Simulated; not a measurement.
Records of electronic-structure calculations.

```
! title: λ, α²F and ρ(T) of La (P6_3/mmc)
! method: DFT PBE, scalar-relativistic, plane waves, PAW; PAW set soft_1
! program: unnamed code
! settings of one run: cutoff 420 eV, 6×6×2 k-mesh, Methfessel-Paxton occupations, smearing width 0.2 eV, 8×8×8 scattering mesh, electron occupations off, 2×2×1 q-mesh, PAW set soft 1
! cost: 6 runs, 3.9 min in all on 8 threads of Arm Neoverse V2, shared host (the runs of this entry)
! notes: The program’s warnings: eigensolver not converged. The q mesh has one point along an axis, so branches along it are rough. The resistivity is not converged: the component that moves most changes by 230 % between the two finest meshes at 300 K. A finer rung stopped at an imaginary mode of its scattering step, so the stability of the lattice, and with it these numbers, is not settled. At 800 K the mean free path from ρℓ/ρ falls to about 0.39 nm in the direction where it is shortest, a few atomic spacings, where real metals begin to saturate below the Boltzmann values. In the run quoted no mode is imaginary at the wavevectors of the 2×2×1 mesh; [rest of the remark cut]
! run: PBE, q 2×2×1, k 6×6×2, scattering 8×8×8
! coupling constant λ: 1.63
! log mean phonon energy ħω_log: 6.57 meV
! states at the Fermi level: 4.30 states/eV/spin/cell
! resistivity at 300 K: 112, 112, 78.9 μΩ cm (xx, yy, zz)
! Drude plasma energy: 3.91, 3.91, 4.64 eV (xx, yy, zz)
! resistivity times mean free path: 12.0, 12.0, 8.42 × 10⁻¹⁶ Ω m² (xx, yy, zz)
! Hall coefficient at 300 K: -24, -24, -50 (field along x, y, z) × 10⁻¹¹ m³/C
! change between its two finest scattering meshes: λ 16 %, resistivity at 300 K 230 %
! time of that run: 1.7 min
CELL_PARAMETERS angstrom
3.75449 0.00000 0.00000
-1.87725 3.25148 0.00000
0.00000 0.00000 12.12825
ATOMIC_POSITIONS crystal
La 0.00000 0.00000 0.00000
La 0.00000 0.00000 0.50000
La 0.33333 0.66667 0.75000
La 0.66667 0.33333 0.25000
```

[Logs are printed without paths, hosts, clocks, repeated set-up lines and the standing remarks that a program may print on its own settings, such as how far it seeks lower states.]

[Hosts, paths, dates, database ids (printed as entryN), source tags and the programs' standing remarks are cut or masked in the printed files.]
